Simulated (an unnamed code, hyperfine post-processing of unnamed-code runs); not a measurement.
# Na2VP2O8: paramagnetic NMR shifts, part 2 of 2

Aim: the shifts that the unpaired electrons of V give to the NMR lines of 31P, 23Na and 17O in Na2VP2O8 at 340 K.

DFT, r2SCAN, plane-wave PAW, default files, collinear spin, scalar-relativistic.

So far. Step 2 (All moments parallel): Spin density in the ab plane at fractional z = 0.955, with atoms of V and P within 0.2 Å of it.

### 3. One ion reversed at a time

Above the ordering point the moments are not free: their couplings set the Weiss constant, which scales every shift. Reversing one ion measures these couplings, and shows at once how much of each shift that ion sends.

input.yaml reads:

```yaml
crystal:
  lattice:
    - [8.351142, 0.0, 0.0]
    - [0.0, 8.351142, 0.0]
    - [0.0, 0.0, 5.023808]
  atoms:
    - { symbol: V, position: [0.0, 0.0, 0.9545917155], spin: -0.7 }
    - { symbol: V, position: [0.5, 0.5, 0.9545917155], spin: 0.7 }
    - { symbol: P, position: [0.1289655478, 0.6289655478, 0.9738529387] }
    - { symbol: P, position: [0.6289655478, 0.8710344522, 0.9738529387] }
    - { symbol: P, position: [0.3710344522, 0.1289655478, 0.9738529387] }
    - { symbol: P, position: [0.8710344522, 0.3710344522, 0.9738529387] }
    - { symbol: Na, position: [0.6780256926, 0.1780256926, 0.5172424965] }
    - { symbol: Na, position: [0.8219743074, 0.6780256926, 0.5172424965] }
    - { symbol: Na, position: [0.3219743074, 0.8219743074, 0.5172424965] }
    - { symbol: Na, position: [0.1780256926, 0.3219743074, 0.5172424965] }
    - { symbol: O, position: [0.8706678141, 0.3706678141, 0.2706437917] }
    - { symbol: O, position: [0.3706678141, 0.1293321859, 0.2706437917] }
    - { symbol: O, position: [0.6293321859, 0.8706678141, 0.2706437917] }
    - { symbol: O, position: [0.1293321859, 0.6293321859, 0.2706437917] }
    - { symbol: O, position: [0.0, 0.0, 0.2701256987] }
    - { symbol: O, position: [0.5, 0.5, 0.2701256987] }
    - { symbol: O, position: [0.5765025338, 0.7142383512, 0.8402286538] }
    - { symbol: O, position: [0.7142383512, 0.4234974662, 0.8402286538] }
    - { symbol: O, position: [0.2857616488, 0.5765025338, 0.8402286538] }
    - { symbol: O, position: [0.4234974662, 0.2857616488, 0.8402286538] }
    - { symbol: O, position: [0.0765025338, 0.7857616488, 0.8402286538] }
    - { symbol: O, position: [0.9234974662, 0.2142383512, 0.8402286538] }
    - { symbol: O, position: [0.7857616488, 0.9234974662, 0.8402286538] }
    - { symbol: O, position: [0.2142383512, 0.0765025338, 0.8402286538] }
    - { symbol: O, position: [0.0, 0.5, 0.8578905166] }
    - { symbol: O, position: [0.5, 0.0, 0.8578905166] }
magnetization:
  spin_polarized: true
kpoints:
  mp_grid: { grid: [3, 3, 4] }
scf:
  lower_state_search: "off"
  occupations: { method: fermi_dirac, width: 0.02 }
hamiltonian:
  xc: r2scan
output:
  efg:
    contact_densities: true
    quadrupole_moments_barn: { V: -0.052, Na: 0.104, O: -0.02558 }
  forces: false
```

On the command line:

```
$ dft run input.yaml --threads 8 --pin off --max-ram 16384MiB --backend cpu --events-out ev --progress --plain --runs-dir out
```

Log:

```text
[a pick of lines, long numbers rounded; other set-up, energy and force rows are left out]
[...]
atom   1  V  V_zz =    +8.962756   η = 0.0000   by run symmetry: allowed   C_q = -11.2694 MHz
[...]
atom   2  V  V_zz =    +8.962759   η = 0.0000   by run symmetry: allowed   C_q = -11.2694 MHz
[...]
atom   3  P  V_zz =    +5.891972   η = 0.6375   by run symmetry: allowed
[...]
atom   4  P  V_zz =    +5.891972   η = 0.6375   by run symmetry: allowed
[...]
atom   5  P  V_zz =    +5.891972   η = 0.6375   by run symmetry: allowed
[...]
atom   6  P  V_zz =    +5.891972   η = 0.6375   by run symmetry: allowed
[...]
atom   7  Na V_zz =    -0.659741   η = 0.2435   by run symmetry: allowed   C_q = -1.6591 MHz
[...]
atom   8  Na V_zz =    -0.659741   η = 0.2435   by run symmetry: allowed   C_q = -1.6591 MHz
[...]
atom   9  Na V_zz =    -0.659741   η = 0.2435   by run symmetry: allowed   C_q = -1.6591 MHz
[...]
atom  12  O  V_zz =    +7.312140   η = 0.1525   by run symmetry: allowed   C_q = -4.5227 MHz
[...]
atom  13  O  V_zz =    +7.312140   η = 0.1525   by run symmetry: allowed   C_q = -4.5227 MHz
[...]
atom  14  O  V_zz =    +7.312140   η = 0.1525   by run symmetry: allowed   C_q = -4.5227 MHz
[...]
atom  15  O  V_zz =    -1.727065   η = 0.0000   by run symmetry: allowed   C_q = +1.0682 MHz
[...]
atom  16  O  V_zz =    -1.727061   η = 0.0000   by run symmetry: allowed   C_q = +1.0682 MHz
[...]
atom  17  O  V_zz =    +9.723630   η = 0.3169   by run symmetry: allowed   C_q = -6.0143 MHz
[...]
atom  18  O  V_zz =    +9.723630   η = 0.3169   by run symmetry: allowed   C_q = -6.0143 MHz
[...]
atom  23  O  V_zz =    +9.723629   η = 0.3169   by run symmetry: allowed   C_q = -6.0143 MHz
[...]
atom  24  O  V_zz =    +9.723629   η = 0.3169   by run symmetry: allowed   C_q = -6.0143 MHz
[...]
atom  25  O  V_zz =   +13.389451   η = 0.3115   by run symmetry: allowed   C_q = -8.2817 MHz
[...]
atom  26  O  V_zz =   +13.389451   η = 0.3115   by run symmetry: allowed   C_q = -8.2817 MHz
[...]
```

The job ended after 36 s (8 threads of Arm Neoverse V2, shared host; peak memory 2.9 GiB).

The parallel state has -23944.5805 eV at zero smearing. Each flip reverses one ion with all its periodic images. It gives an energy and, by half the change of the contact field, the share of that set of ions in each shift at 340 K (ppm; atoms of one site can get unlike shares):

```csv
atom reversed,energy (eV),change (meV),P,Na,O(1),O(2),O(3),O(4)
V1,-23944.5825,-2.0,15,104,-24,-2030 / 0.9,-219 / 111,426
```

In mean-field theory Θ = ΔE (S + 1) / (6 S k_B): Θ = -12 K. Couplings between an ion and its own images are missing, and in this cell images lie no farther than 1.2 times the shortest distance between magnetic ions, so couplings that may matter are lost and this Θ is not relied on. Θ = 0 is used for the shifts.

### 4. The ladder of functionals

Spin transfer to the ligands hangs on how far the functional delocalises the open shell, so other levels show how much the fields depend on it.

Contact fields (T) with all moments parallel; times on 8 threads of Arm Neoverse V2, shared host. Each level takes the cutoff that its files ask for.

| level | moment (μB) | time | P | Na | O(1) | O(2) | O(3) | O(4) |
| --- | --- | --- | --- | --- | --- | --- | --- | --- |
| r2SCAN | 2.00 | 42 s | 0.0152 | 0.105 | -0.0247 | -1.03 | -0.0544 | 0.431 |
| PBEsol +U V 4 eV | 2.00 | 21 s | -0.0607 | 0.0944 | -0.0194 | -0.607 | -0.621 | 0.309 |
| LDA +U V 4 eV | 2.00 | 17 s | -0.118 | 0.106 | -0.0220 | -0.598 | -0.708 | 0.314 |

### 5. Scaling to the paramagnet

The shift is δ = B · g μB (S + 1) / (3 k_B (T − Θ)) with g = 2; at 340 K and Θ = 0 K one tesla gives 1976 ppm. The anisotropy is a sum over point dipoles on the V ions, scaled alike; on atoms bound to V, spin in their own p shell adds an anisotropy that this leaves out.

```
site  nucleus  δ_iso (ppm)  with the calculated Θ  reduced anisotropy (ppm)  asymmetry
   P      31P           30                     29                       132       0.43
  Na     23Na          208                    201                       -78       0.70
O(1)      17O          -49                    -47                        66       0.61
O(2)      17O        -2030                  -1960                       992       0.00
O(3)      17O         -108                   -104                       462       0.04
O(4)      17O          851                    823                       -66       0.00
```

The reduced anisotropy is δ_zz − δ_iso, with zz the principal value farthest from δ_iso. The Weiss constant adds its own doubt: exchange couplings from semilocal functionals can miss even their sign, and a Θ lower by 100 K would lower every shift by 23 %.

17O MAS at 2.35 T (13.6 MHz), 62.5 kHz, 340 K; contact and dipolar shift alone, no orbital or quadrupolar part; lines under 1.5 % of the strongest are left out. Lines of the NMR spectrum (strongest = 100):

| position (ppm) | label | intensity |
| --- | --- | --- |
| -2029.5 | O(2) centre | 25 |
| -107.5 | O(3) centre | 100 |
| -48.9 | O(1) centre | 50 |
| 851.2 | O(4) centre | 25 |

### 6. Outcome

- spin of V: 0.50
- Weiss constant, mean field (rough, not used): -12 K
- 31P contact shift at 340 K, Θ = 0 K: 30 ppm
- 23Na contact shift at 340 K, Θ = 0 K: 208 ppm
- 17O contact shift at 340 K, Θ = 0 K: -49, -2030, -108, 851 ppm

**Reading.** At 340 K the V moments shift 31P on P by 30 ppm, 23Na on Na by 208 ppm, 17O on O(1) by -49 ppm, 17O on O(2) by -2030 ppm, 17O on O(3) by -108 ppm and 17O on O(4) by 851 ppm, scaled with a pure Curie law. No measured Weiss constant is at hand, and the one from single flips is too rough to scale with, so the shifts are given for a pure Curie law; each 30 K of Θ would move them by about 9 %. The calculated Θ of -12 K would multiply them by 0.97. Over the levels shown that keep the moment, the field at P runs from -0.118 T (LDA +U V 4 eV) to 0.0152 T (r2SCAN); among the sites in the table it changes sign at P. On P the levels differ even in sign, so neither size nor sign of that shift is settled. 1 further run of this session (trial settings, or flips that did not finish) is not shown. All this holds only well above the ordering temperature and the strongest exchange, neither of which is computed. The orbital (chemical) shift and the pseudocontact shift from g anisotropy are not included. The moment is taken as spin only; V in this state can carry an orbital part, which tends to lower the real effective moment. For anions bound to the magnetic ion the point-dipole anisotropy lacks the spin in their own p orbitals, and their lines are broad and relax fast. On O(1), O(2) and O(3) total and valence fields differ by over a quarter of the total (by up to 3.1 times the total); that core part hangs on the functional and on the program's treatment of the cores, and where it exceeds the total neither size nor sign of the shift is settled. The dipole sum is for a spherical crystallite; bulk susceptibility, which broadens real lines, and quadrupolar couplings are left out.

[Logs are printed without paths, hosts, clocks, repeated set-up lines and the standing remarks that a program may print on its own settings, such as how far it seeks lower states.]

[Hosts, paths, dates, database ids (printed as entryN), source tags and the programs' standing remarks are cut or masked in the printed files.]
